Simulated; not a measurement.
# How little is enough? Convergence of the optics of SrCl2

Aim: the cheapest settings that give the static response of SrCl2 within 1 % of the best run.

Calculated with an electronic-structure code; DFT, PBE, plane-wave PAW, default files, scalar-relativistic, independent-particle optical response without local fields.

**1. The structure**

The structure is cubic, space group Fm-3m (No. 225). Conventional cell: a = 6.977 Å, b = 6.977 Å, c = 6.977 Å, α = 90.00°, β = 90.00°, γ = 90.00°. Sr has 8 Cl at 3.02 Å nearest. Nearest to Cl lie 4 Sr at 3.02 Å. Farther neighbours and most contacts between anions are not listed.

**2. Ground state and bands**

First the ground state: is it a metal or has it a gap?

input.yaml

```yaml
crystal:
  lattice:
    - [0.0, 3.48835, 3.48835]
    - [3.48835, 0.0, 3.48835]
    - [3.48835, 3.48835, 0.0]
  atoms:
    - { symbol: Sr, position: [0.0, 0.0, 0.0] }
    - { symbol: Cl, position: [0.75, 0.75, 0.75] }
    - { symbol: Cl, position: [0.25, 0.25, 0.25] }
kpoints:
  mp_grid: { grid: [6, 6, 6] }
  band_path:
    path:
      - [[0.0, 0.0, 0.0], [0.5, 0.0, 0.5], [0.5, 0.25, 0.75], [0.375, 0.375, 0.75], [0.0, 0.0, 0.0], [0.5, 0.5, 0.5], [0.625, 0.25, 0.625], [0.5, 0.25, 0.75], [0.5, 0.5, 0.5], [0.375, 0.375, 0.75]]
      - [[0.625, 0.25, 0.625], [0.5, 0.0, 0.5]]
    npoints: 5
scf:
  occupations: { method: fermi_dirac, width: 0.05 }
  n_extra_bands: 7
hamiltonian:
  xc: pbe
  pseudopotentials: { kind: paw }
output:
  forces: true
  stress: true
  populations: true
  write_bands: true
```

The run is started by

```sh
$ dft run input.yaml --threads 4 --pin off --max-ram 8192MiB --backend cpu --events-out ev --progress --plain --runs-dir out
```

Log:

```text
[...]
Crystal: 3 atoms, lattice volume = 84.897 Å³
Basis set: ecut = 420 eV, 1639 PW (Γ), exchange–correlation on 72×72×72 points (8 copies of the dense FFT grid, shifted against one another)
Bands: 19, of which v1, the nominal top of the filled ones, is band 12 counted from 1 (11 counted from 0)
[...]
Space group: Fm-3m (ITA 225), of the structure as read, at distance tolerance 4.4e-5 Å
k-points: 16 of 216
[...]
preconditioner: auto → none  [insulator: Δε(μ)=5.343 eV  Ē_g=14.893 eV  σ=0.050 eV  W_gap=1.00  n_scr=14 (ndim 8)  ℏωp=18.9 eV  f_vac=0.093  D(μ)=0.00/eV (n_scr^D=0)  ε∞_Penn≈2.6]
[...]
SCF 1 converged in 6 iterations: F = -5710.724850 eV  dr2 = 8.30e-9
[...]
SCF converged after 6 iterations
Free energy (F): -5710.724850 eV
[...]
Fermi energy:    5.815621 eV
[...]
```

The job ended after 0.91 s (4 threads of Arm Neoverse V2, shared host; peak memory 0.33 GiB; 3.2 s of CPU time).

There is a gap, 5.34 eV on the path, so no carriers' term is needed. The cell is left with a pressure of 1.0 GPa, as it stands unrelaxed at this level.

**3. Spectrum**

With the density converged, the vertical transitions are summed over the zone.

input.yaml, the sections that differ from step 2:

```yaml
kpoints:
  mp_grid: { grid: [6, 6, 6] }
scf:
  occupations: { method: fixed }
output:
  optics:
    e_range: [0, 15]
    de: 0.05
    sigma: 0.15
    nscf_kmesh: { grid: [8, 8, 8] }
    bands: { spectra_wanted_up_to: 15 }
# crystal, hamiltonian: as in step 2
```

Log:

```text
[...]
Crystal: 3 atoms, lattice volume = 84.897 Å³
Basis set: ecut = 420 eV, 1639 PW (Γ)
Bands: 16, of which v1, the nominal top of the filled ones, is band 12 counted from 1 (11 counted from 0)
[...]
k-points: 16 of 216
[...]
SCF 1 converged in 9 iterations: F = -5710.724833 eV  dr2 = 4.01e-12
[...]
SCF converged after 9 iterations
Free energy (F): -5710.724833 eV
[...]
Fermi energy:    3.098774 eV
[...]
(head of the table of spectra)
# eps_inf(xx yy zz) = 3.214217 3.214217 3.214217
# eps_inf_bands = all
# eps_inf_summed_bands(xx yy zz) = 3.199416 3.199416 3.199416
# eps_inf_completed(xx yy zz) = 3.214217 3.214217 3.214217
# k_sum = mesh_cells
# eps2_relative_error = 0.0044
# eps_inf_relative_error = 0.0045
# f_sum_n_eff(xx yy zz) = 19.763810 19.763810 19.763810 of n_electrons = 24.000000
# f_sum_n_eff_momentum_only(xx yy zz) = 24.982422 24.982422 24.982422
# n_bands = 40
# n_bands_set_by = photon_energy
# valid_up_to_ev = 22.774465
# evaluated_top_ev = 59.200000
# all_electron_strengths = true
# band_completion = completed
# lanczos_steps = 5
# wanted_up_to_ev = 15.000000
# change_inside_cells = 0.0000 (estimated)
```

It took 5.8 s on 4 threads; peak memory 0.67 GiB; 21 s of CPU time.

The Im ε, any direction has structure finer than the step of the table below, so its rows give means over 0.5 eV, whole bins alone (the curve runs from 0 to 15 eV). Peaks (eV: height): 7.60: 8.86, 9.55: 4.94.

Im ε, any direction against photon energy; means over each step:

```
photon energy (eV)  Im ε, any direction
               5.0                    0
               5.5               0.0347
               6.0                0.503
               6.5                 1.60
               7.0                 3.00
               7.5                 7.67
               8.0                 6.46
               8.5                 4.70
               9.0                 3.09
               9.5                 4.42
              10.0                 3.02
              10.5                 1.74
              11.0                 1.86
              11.5                 2.54
              12.0                 2.32
              12.5                 2.57
              13.0                 2.22
              13.5                 1.72
              14.0                 1.89
              14.5                 1.86
```

**4. K-mesh of the sum at mesh points**

A plain sum over mesh points converges slowly, because sharp features of the joint density of states are sampled at few places.

input.yaml: that of step 3 with these lines changed.

```diff
@@ -21,3 +21,4 @@
     sigma: 0.15
-    nscf_kmesh: { grid: [8, 8, 8] }
+    nscf_kmesh: { grid: [4, 4, 4] }
+    kdotp_interpolation: "off"
     bands: { spectra_wanted_up_to: 15 }
```

The other runs of the series differ from it in this setting alone.

```csv
k-mesh of the sum at mesh points,"electronic dielectric constant ε∞, mean over x, y and z (by symmetry where fewer were run)",against the last (%),curve against the last (%),time,memory (GiB)
4×4×4,3.216,+0.05,33.1,1.5 s,0.3
5×5×5,3.215,+0.01,18.1,1.8 s,0.3
6×6×6,3.215,-0.00,14.8,2.1 s,0.32
8×8×8,3.215,-0.00,6.8,2.9 s,0.36
11×11×11,3.215,-0.00,4.4,4.5 s,0.44
15×15×15,3.215,+0.00,0.0,8.2 s,0.64
```

The curve's departure is the area between Im ε of a run and of the last, over the area under the last, as far as both reach. Times are for 4 threads of Arm Neoverse V2, shared host.

The Im ε has structure finer than the step of the table below, so its rows give means over 0.5 eV, whole bins alone (the curve runs from 0 to 15 eV). Peaks (eV: height): 4×4×4 7.40: 8.12, 7.95: 9.13, 8.85: 4.61, 9.55: 5.36, 11.95: 5.69, 12.90: 3.14, 13.90: 3.46; 8×8×8 7.60: 9.20, 9.60: 4.79, 11.70: 3.00, 13.90: 2.41; 15×15×15 7.60: 8.86, 9.55: 4.98, 11.65: 2.78.

The runs together. Im ε against photon energy; means over each step:

| photon energy (eV) | 4×4×4 | 8×8×8 | 15×15×15 |
| --- | --- | --- | --- |
| 5.0 | 1.6e-5 | 0 | 0 |
| 5.5 | 0.336 | 0.0427 | 0.0355 |
| 6.0 | 0.188 | 0.567 | 0.501 |
| 6.5 | 0.976 | 1.54 | 1.59 |
| 7.0 | 4.43 | 3.06 | 3.00 |
| 7.5 | 6.05 | 7.60 | 7.71 |
| 8.0 | 7.91 | 6.49 | 6.45 |
| 8.5 | 3.52 | 4.67 | 4.68 |
| 9.0 | 3.64 | 3.06 | 3.09 |
| 9.5 | 4.72 | 4.46 | 4.44 |
| 10.0 | 2.72 | 3.01 | 3.02 |
| 10.5 | 1.75 | 1.70 | 1.74 |
| 11.0 | 1.71 | 1.94 | 1.86 |
| 11.5 | 2.08 | 2.47 | 2.56 |
| 12.0 | 3.82 | 2.43 | 2.32 |
| 12.5 | 1.61 | 2.32 | 2.55 |
| 13.0 | 2.43 | 2.47 | 2.21 |
| 13.5 | 0.868 | 1.54 | 1.73 |
| 14.0 | 2.86 | 2.03 | 1.90 |
| 14.5 | 1.56 | 1.90 | 1.85 |

Even the cheapest run, 4×4×4, lies within 1 % of the last. The whole curve is within 5 % from 11×11×11 on.

**5. K-mesh with k·p interpolation**

Interpolation inside the mesh's cells should converge on much coarser meshes.

input.yaml: that of step 4 with these lines changed.

```diff
@@ -22,3 +22,2 @@
     nscf_kmesh: { grid: [4, 4, 4] }
-    kdotp_interpolation: "off"
     bands: { spectra_wanted_up_to: 15 }
```

The other runs of the series differ from it in this setting alone.

| k-mesh with k·p interpolation | electronic dielectric constant ε∞, mean over x, y and z (by symmetry where fewer were run) | against the last (%) | main peak (eV) | curve against the last (%) | time | memory (GiB) |
| --- | --- | --- | --- | --- | --- | --- |
| 4×4×4 | 3.214 | -0.03 | 7.60 | 0.2 | 2.6 s | 0.52 |
| 6×6×6 | 3.214 | -0.01 | 7.60 | 0.0 | 4.3 s | 0.59 |
| 8×8×8 | 3.214 | -0.01 | 7.60 | 0.2 | 5.8 s | 0.67 |
| 12×12×12 | 3.214 | +0.00 | 7.60 | 0.0 | 11 s | 0.92 |

Times are for 4 threads of Arm Neoverse V2, shared host.

The Im ε has structure finer than the step of the table below, so its rows give means over 0.5 eV, whole bins alone (the curve runs from 0 to 15 eV). Peaks (eV: height): 4×4×4 = 8×8×8 7.60: 8.86, 9.55: 4.94; 12×12×12 7.60: 8.91, 9.55: 4.96.

The runs together. Im ε against photon energy; means over each step:

```
photon energy (eV)  4×4×4 = 8×8×8  12×12×12
               5.0              0         0
               5.5         0.0347    0.0347
               6.0          0.503     0.503
               6.5           1.60      1.60
               7.0           3.00      3.00
               7.5           7.67      7.69
               8.0           6.45      6.45
               8.5           4.70      4.69
               9.0           3.09      3.09
               9.5           4.42      4.43
              10.0           3.02      3.02
              10.5           1.74      1.74
              11.0           1.86      1.85
              11.5           2.54      2.55
              12.0           2.32      2.32
              12.5           2.57      2.57
              13.0           2.22      2.22
              13.5           1.72      1.72
              14.0           1.89      1.89
              14.5           1.86      1.86
```

Even the cheapest run, 4×4×4, lies within 1 % of the last. The whole curve is within 5 % from 4×4×4 on.

**6. Number of bands**

Each empty band adds transitions at higher energy and a little to the static response.

input.yaml: that of step 5 with these lines changed.

```diff
@@ -21,3 +21,3 @@
     sigma: 0.15
-    nscf_kmesh: { grid: [4, 4, 4] }
-    bands: { spectra_wanted_up_to: 15 }
+    nscf_kmesh: { grid: [8, 8, 8] }
+    bands: { spectra_wanted_up_to: 6 }
```

The other runs of the series differ from it in this setting alone.

| number of bands | ε∞ from the summed bands alone | against the last (%) | main peak (eV) | time | memory (GiB) |
| --- | --- | --- | --- | --- | --- |
| 22 bands | 2.891 | -9.95 | 7.60 | 4.4 s | 0.51 |
| 29 bands | 3.158 | -1.61 | 7.60 | 5 s | 0.61 |
| 40 bands | 3.199 | -0.32 | 7.60 | 5.8 s | 0.67 |
| 60 bands | 3.207 | -0.09 | 7.60 | 6.8 s | 0.72 |
| 93 bands | 3.21 | +0.00 | 7.60 | 8.4 s | 0.84 |

Times are for 4 threads of Arm Neoverse V2, shared host.

The runs together. Im ε against photon energy; read off at these points:

```csv
photon energy (eV),22 bands,40 bands = 93 bands
5.4,5.0e-4,4.9e-4
5.6,0.0382,0.0379
5.8,0.242,0.241
6.0,0.485,0.485
6.2,0.797,0.797
6.4,1.40,1.40
6.6,1.91,1.91
6.8,1.90,1.90
7.0,2.64,2.64
7.2,4.72,4.72
7.4,7.06,7.06
7.6,8.87,8.86
7.8,7.54,7.54
```

From 40 bands on, the result stays within 1 % of the last run, at 69 % of its time. With the program's estimate for the higher bands added, the runs give 3.214 to 3.215, so the estimate removes most of this error.

**7. Basis size**

The basis has to describe filled and empty states alike.

input.yaml: that of step 6 with these lines changed.

```diff
@@ -16,2 +16,4 @@
   pseudopotentials: { kind: paw }
+basis:
+  ecutwfc: 230.0
 output:
@@ -22,2 +24,2 @@
     nscf_kmesh: { grid: [8, 8, 8] }
-    bands: { spectra_wanted_up_to: 6 }
+    bands: { spectra_wanted_up_to: 15 }
```

The other runs of the series differ from it in this setting alone.

```
basis size  electronic dielectric constant ε∞, mean over x, y and z (by symmetry where fewer were run)  against the last (%)  main peak (eV)  curve against the last (%)   time  memory (GiB)
    230 eV                                                                                       3.207                 -0.24            7.62                         2.3    3 s          0.57
    290 eV                                                                                       3.212                 -0.07            7.61                         0.4  3.7 s           0.6
    360 eV                                                                                       3.214                 -0.01            7.60                         0.0  4.7 s          0.63
    420 eV                                                                                       3.214                 -0.00            7.60                         0.0  5.8 s          0.67
    520 eV                                                                                       3.214                 -0.00            7.60                         0.0    7 s           0.7
    670 eV                                                                                       3.214                 +0.00            7.60                         0.0  9.5 s          0.79
```

Times are for 4 threads of Arm Neoverse V2, shared host.

Even the cheapest run, 230 eV, lies within 1 % of the last. The whole curve is within 5 % from 230 eV on.

**8. K-mesh of the static perturbation run**

This series holds local fields and the functional's kernel, unlike the sums above. Perturbation theory needs no empty bands, but the field response converges with the mesh more slowly than the energy.

input.yaml, the sections that differ from step 7:

```yaml
kpoints:
  mp_grid: { grid: [3, 3, 3] }
dielectric:
  field_mesh: kpoints
# crystal, scf, hamiltonian: as in step 7
# basis: removed
# output: removed
```

The other runs of the series differ from it in this setting alone.

```
k-mesh of the static perturbation run  electronic dielectric constant ε∞, mean over x, y and z (by symmetry where fewer were run)  against the last (%)    time  memory (GiB)
                                3×3×3                                                                                       2.881                 -1.22  0.94 s          0.36
                                4×4×4                                                                                       2.907                 -0.33   1.6 s          0.38
                                6×6×6                                                                                       2.917                 -0.01   3.3 s          0.44
                                8×8×8                                                                                       2.917                 +0.00   5.9 s          0.55
```

Times are for 4 threads of Arm Neoverse V2, shared host.

From 4×4×4 on, the result stays within 1 % of the last run, at 27 % of its time.

**9. Summary of results**

| Property | Result |
| --- | --- |
| k-mesh of the sum at mesh points | 4×4×4 (3.216, 1.5 s) |
| k-mesh with k·p interpolation | 4×4×4 (3.214, 2.6 s) |
| number of bands | 40 bands (3.199, 5.8 s) |
| basis size | 230 eV (3.207, 3 s) |
| k-mesh of the static perturbation run | 4×4×4 (2.907, 1.6 s) |

What this shows: Settings that hold the static response within 1 %: number of bands (summed bands alone): 40 bands; k-mesh of the static perturbation run: 4×4×4; basis size: 230 eV; k-mesh of the sum at mesh points: 4×4×4; k-mesh with k·p interpolation: 4×4×4. The static response is most sensitive to the number of bands (summed bands alone), where the cheapest run is off by 9.9 %. For the whole curve within 5 %: k-mesh of the sum at mesh points: 11×11×11; k-mesh with k·p interpolation: 4×4×4; basis size: 230 eV. Converging each setting alone doesn't prove that they hold together. Convergence concerns the numerics only. In the base spectrum excitons and phonon-assisted transitions are missing, and so are local fields; PBE gaps are as a rule too small, which pulls the onset down and ε∞ up. In the base run ε includes the program's bounded estimate of what the bands above those summed add.

[Logs are printed without paths, hosts, clocks, repeated set-up lines and the standing remarks that a program may print on its own settings, such as how far it seeks lower states.]

[Hosts, paths, dates, database ids (printed as entryN), source tags and the programs' standing remarks are cut or masked in the printed files.]
